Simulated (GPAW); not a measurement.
Records of electronic-structure calculations.

```xyz
6
Lattice="3.180 0.000 0.000 -1.590 2.754 0.000 0.000 0.000 12.500" Properties=species:S:1:pos:R:3 pbc="T T T" subject="Dielectric function and optical constants of WS2 (Tungstenite)" method="DFT, PBE, plane-wave PAW (GPAW data sets), scalar-relativistic, RPA, optical limit" program="GPAW 26.7.0" settings="response mesh 12×12×3, line width 0.15 eV, local field cutoff 50 eV, cutoff 500 eV, RPA kernel" cost="1 run, 56 s in all on 1 thread of Intel Xeon Platinum 8375C at 2.90GHz (Ice Lake), shared host (the runs of this entry)" notes="The database entry behind the starting cell differs from later determinations by our own check (an axis about 1.4 % long against later determinations). In this version of GPAW the matrix elements of the optical limit are incomplete, which can lower ε − 1 by up to a tenth where first-row anions or d states rule, and shift it by more in d metals. Excitons and phonon-assisted transitions are missing; PBE gaps are as a rule too small, which pulls the onset down and ε∞ up. Distinct maxima of Im ε, read by a parabola through the highest points, lie at 3.34 eV (16), 4.64 eV (13) and 5.96 eV (8.9) for E ∥ x. Spin-orbit coupling is left out although heavy atoms are present." electronic_dielectric_constant_eps_infinity_mean_over_x_y_and_z_by_symmetry_where_fewer_were_run_rpa="9.93" main_peak_of_im_epsilon_first_axis="3.34 eV"
W     1.590    0.918    9.375
W     0.000    1.836    3.125
S     1.590    0.918    4.688
S     0.000    1.836   10.938
S     1.590    0.918    1.562
S     0.000    1.836    7.812
```

[Machine, clock and banner lines and Python warnings are left out of the logs.]

[Logs are printed without paths, hosts, clocks, repeated set-up lines and the standing remarks that a program may print on its own settings, such as how far it seeks lower states.]

[Hosts, paths, dates, database ids (printed as entryN), source tags and the programs' standing remarks are cut or masked in the printed files.]
